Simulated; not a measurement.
# Hf (Im-3m, 1 atom in the cell): cost and accuracy of phonon frequencies, part 3 of 3

Which level is worth its cost for the vibrations of Hf (Im-3m, 1 atom in the cell)?

DFT PBEsol, scalar-relativistic, plane waves, PAW (the session's first sound run).

So far, highest frequency on the path or at a solved wavevector (cm⁻¹): step 5 (phonons at this level, cutoff 420 eV, task phonons by linear response, PBEsol, PAW) 138; step 7 (phonons at this level, cutoff 420 eV, task phonons by linear response (run 2), LDA, PAW) 140; step 9 (phonons at this level, cutoff 420 eV, task phonons by linear response (run 3), PBE, PAW) 130; step 11 (phonons at this level, cutoff 500 eV, task phonons by linear response, r2SCAN, PAW) 134.

This is not the structure that Hf takes at ambient pressure and room temperature (hexagonal, No. 194); it is a model or a phase of other conditions.

### Step 13. Relaxation at the next level, cutoff 500 eV, level r2SCAN+rVV10, PAW

The meta-GGA r2SCAN uses the kinetic energy density and often gives cells nearer experiment than a GGA. The rVV10 kernel adds long-range dispersion to the meta-GGA, which matters where layers or molecules are weakly bound. The cell is relaxed at this level first, starting from the base cell; the level goes from PBEsol, PAW to r2SCAN+rVV10, PAW, with a cutoff of 500 eV. More than one thing changes, so a shift can't be laid on one alone.

This step: DFT r2SCAN+rVV10, scalar-relativistic, plane waves, PAW.

The input, input.yaml:

```yaml
crystal:
  lattice:
    - [-1.7446276143, 1.7446276143, 1.7446276143]
    - [1.7446276143, -1.7446276143, 1.7446276143]
    - [1.7446276143, 1.7446276143, -1.7446276143]
  atoms:
    - { symbol: Hf, position: [0.0, 0.0, 0.0] }
kpoints:
  mp_grid: { grid: [16, 16, 16] }
hamiltonian:
  xc: r2scan
  dispersion: rvv10
scf:
  occupations: { method: methfessel_paxton, width: 0.2 }
output:
  forces: true
  stress: true
  eigenvalues: true
relax:
  adjacent_minimum: "off"
  f_tol: 0.001
  max_steps: 60
  cell: { stress_tol: 0.01 }
```

Launch:

```
dft run input.yaml --threads 4 --pin off --max-ram 7168MiB --backend cpu --events-out ev --progress --plain --runs-dir out
```

Numbers of over 12 decimals in the logs are rounded to 6 here.

Log:

```text
[...]
Crystal: 1 atoms, lattice volume = 21.241 Å³
Basis set: ecut = 500 eV, 555 PW (Γ), exchange–correlation on 100×100×100 points (64 copies of the dense FFT grid, shifted against one another)
Bands: 17, of which v1, the nominal top of the filled ones, is band 13 counted from 1 (12 counted from 0)
Symmetry: 48 space group operations
[...]
k-points: 145 of 4096
[...]
k-point 144: bands = [... 9 lower, 8.4044, 8.4044, 17.1261, 17.1261, 27.2301, 27.2301, 27.2301, 27.6896]
--- Relaxed structure (4 steps of the walk, 3 accepted, 1 SCFs on fresh bases) ---
[...]
cell:  # Å, volume = 21.8479 Å³
    - [-1.761096, 1.761096, 1.761096]
    - [1.761096, -1.761096, 1.761096]
    - [1.761096, 1.761096, -1.761096]
  atoms:
    - { symbol: Hf, position: [0.0, 0.0, 0.0] }
[key lines of the parts left out:]
SCF converged after 7 iterations
Free energy (F): -15730.063786 eV
Fermi energy:    19.952739 eV
P = ⅓ Tr σ = 0.0010 GPa (0.010 kbar)
```

It took 8.8 s on 4 threads of Arm Neoverse V2, shared host; peak memory 0.47 GiB.

The volume is 21.85 Å³/atom, +2.9 % against the base level.

### Step 14. Phonons at this level, cutoff 500 eV, task phonons by finite displacements

Phonons at this level's own cell. They come from finite displacements.

input.yaml, the sections that differ from step 13:

```yaml
crystal:
  lattice:
    - [-1.7610963357, 1.7610963357, 1.7610963357]
    - [1.7610963357, -1.7610963357, 1.7610963357]
    - [1.7610963357, 1.7610963357, -1.7610963357]
  atoms:
    - { symbol: Hf, position: [0.0, 0.0, 0.0] }
output:
  eigenvalues: true
phonons:
  method: fd
  qmesh: [4, 4, 4]
  temperatures: { t_max: 1000, t_step: 50 }
  qpath:
    path:
      - [[0.0, 0.0, 0.0], [0.5, -0.5, 0.5], [0.0, 0.0, 0.5], [0.0, 0.0, 0.0], [0.25, 0.25, 0.25], [0.5, -0.5, 0.5]]
      - [[0.25, 0.25, 0.25], [0.0, 0.0, 0.5]]
    npoints: 10
# kpoints, hamiltonian, scf: as in step 13
# relax: removed
```

Log:

```text
[...]
Crystal: 4 atoms, lattice volume = 87.392 Å³
Basis set: ecut = 500 eV, 2207 PW (Γ), FFT grids on a1, a2, a1+2a2+a3, exchange–correlation on 125×225×240 points (125 copies of the dense FFT grid, shifted against one another)
Bands: 62, of which v1, the nominal top of the filled ones, is band 52 counted from 1 (51 counted from 0)
Symmetry: 16 space group operations
k-points: 298 of 1024
[...]
symmetry images taken by strict's conditions (phonons.symmetry_images: auto; settled by no image being taken that strict refuses)
[...]
q = [0.0000, 0.0000, 0.0000] (star 1, supercell 1; hermiticity 0.00e0, symmetrization 2.19e-17): -0.00 -0.00 -0.00
[...]
joined force constants: q→R imaginary residual 0.00e0
[...]
[key lines of the parts left out:]
SCF converged after 2 iterations
Free energy (F): -62920.255144 eV
Fermi energy:    19.952739 eV
```

It took 12 min on 4 threads; peak memory 3.3 GiB.

The highest frequency on the path or at a solved wavevector is 137.7 cm⁻¹, -0.6 cm⁻¹ against the base run, at a volume +2.9 % from the base. Acoustic zeros apart, the lowest mode solved is imaginary, 103.6i cm⁻¹, so the energy falls along it.

### Step 15. The series together

Times are for 4 threads of Arm Neoverse V2, shared host. Results by setting:

```tsv
no.	level	highest frequency on the path or at a solved wavevector (cm⁻¹)	volume per atom (Å³)	lowest mode on the q mesh (acoustic modes at Γ apart) (cm⁻¹)	time	memory (GiB)
1	PBEsol, PAW	138.3	21.24	-87.54	2.7 min	4.0
2	LDA, PAW	140.3	20.39	-82.97	2.3 min	3.8
3	PBE, PAW	130.1	22.26	-91.3	2.7 min	4.1
4	r2SCAN, PAW	133.6	22.14	-104.7	12 min	4.1
5	r2SCAN+rVV10, PAW	137.7	21.85	-103.6	12 min	3.3
```

The runs together. Phonon density of states against wavenumber; read off at these points; values in 1/cm⁻¹/cell:

```tsv
wavenumber (cm⁻¹)	PBEsol, PAW	LDA, PAW	PBE, PAW	r2SCAN, PAW	r2SCAN+rVV10, PAW
-80.0	0.00992	0.00716	0.0128	0.0105	0.0104
-77.0	0.0114	0.009	0.0156	0.0105	0.0103
-70.0	0.0151	0.0128	0.0112	0.0102	0.0101
-67.0	0.0127	0.0163	0.0102	0.0102	0.0101
-60.0	0.00992	0.0124	0.00965	0.00979	0.00968
-50.0	0.00867	0.00899	0.00907	0.00889	0.00892
-40.0	0.00749	0.00750	0.00775	0.00735	0.00736
-30.0	0.00607	0.00605	0.00591	0.00583	0.00588
-20.0	0.00456	0.00460	0.00465	0.00445	0.00443
-10.0	0.00377	0.00376	0.00409	0.00409	0.00376
0.0	0.00360	0.00372	0.00381	0.00388	0.00358
10.0	0.00379	0.00387	0.00441	0.00434	0.00397
20.0	0.00507	0.00526	0.00526	0.00494	0.00472
30.0	0.00706	0.00742	0.00679	0.00656	0.00656
40.0	0.00958	0.00998	0.00941	0.00891	0.00881
50.0	0.0120	0.0124	0.0119	0.0115	0.0114
60.0	0.0143	0.0145	0.0144	0.0141	0.0139
70.0	0.0168	0.0172	0.0171	0.017	0.0170
80.0	0.0205	0.0208	0.0214	0.0219	0.0209
90.0	0.0246	0.0225	0.0281	0.0268	0.0224
100.0	0.0442	0.0432	0.0493	0.0423	0.0423
107.0	0.0480	0.0459	0.0513	0.0440	0.0441
110.0	0.0486	0.0468	0.0394	0.0360	0.0430
120.0	0.0175	0.0200	0.0155	0.0155	0.0162
130.0	0.00990	0.0102	0.00272	0.00865	0.0102
```

### Step 16. The ladder

All rungs together, with their cost.

Cost is the CPU time of the rung's last relaxation and its phonon run, which differ in method or in what they compute, so the costs are not like for like. Ladder, by row:

```tsv
level	volume (Å³/atom)	gap on mesh (eV)	highest optical mode at Γ (cm⁻¹)	lowest solved mode, acoustic zeros apart (cm⁻¹)	highest frequency (cm⁻¹)	zero-point energy (eV/cell)	mean ε∞	core-minutes
PBEsol, PAW	21.24	0	–	-87.5	138.3	–	–	10.4
LDA, PAW	20.39	0	–	-83	140.3	–	–	9.1
PBE, PAW	22.26	0	–	-91.3	130.1	–	–	10.7
r2SCAN, PAW	22.14	0	–	-104.7	133.6	–	–	48.8
r2SCAN+rVV10, PAW	21.85	0	–	-103.6	137.7	–	–	49
```

### Step 17. What came out

```json
{
 "highest frequency on the path or at a solved wavevector, PBEsol, PAW": "138 cm⁻¹",
 "highest frequency on the path or at a solved wavevector, LDA, PAW": "140 cm⁻¹",
 "highest frequency on the path or at a solved wavevector, PBE, PAW": "130 cm⁻¹",
 "highest frequency on the path or at a solved wavevector, r2SCAN, PAW": "134 cm⁻¹",
 "highest frequency on the path or at a solved wavevector, r2SCAN+rVV10, PAW": "138 cm⁻¹"
}
```

What this shows: Across the rungs the highest frequency on the path or at a solved wavevector spans 130 cm⁻¹ (PBE, PAW) to 140 cm⁻¹ (LDA, PAW), a spread of 7.4 % of the base value, while the cell spans 20.39 (LDA, PAW) to 22.26 Å³/atom (PBE, PAW). Rung by rung, a larger cell goes with a softer mode, which suggests that volume drives much of the spread. The structure has imaginary modes at every level. The phonon runs cost from 8.8 min (LDA, PAW) to 48 min (r2SCAN+rVV10, PAW) of CPU time. The rungs differ in method, mesh or in what they compute (field response, Raman tensors), so these times are not like for like. No phonons came of PBEsol, PAW, 250 eV: the run did not converge. With no gap, or one that is small against the smearing, the frequencies hang on the k mesh and the smearing, most of all near Kohn anomalies. Spin-orbit coupling is left out, which can matter for the heavy elements here. These are harmonic frequencies at zero temperature: anharmonic shifts, linewidths and thermal expansion are left out.

[Logs are printed without paths, hosts, clocks, repeated set-up lines and the standing remarks that a program may print on its own settings, such as how far it seeks lower states.]

[Hosts, paths, dates, database ids (printed as entryN), source tags and the programs' standing remarks are cut or masked in the printed files.]
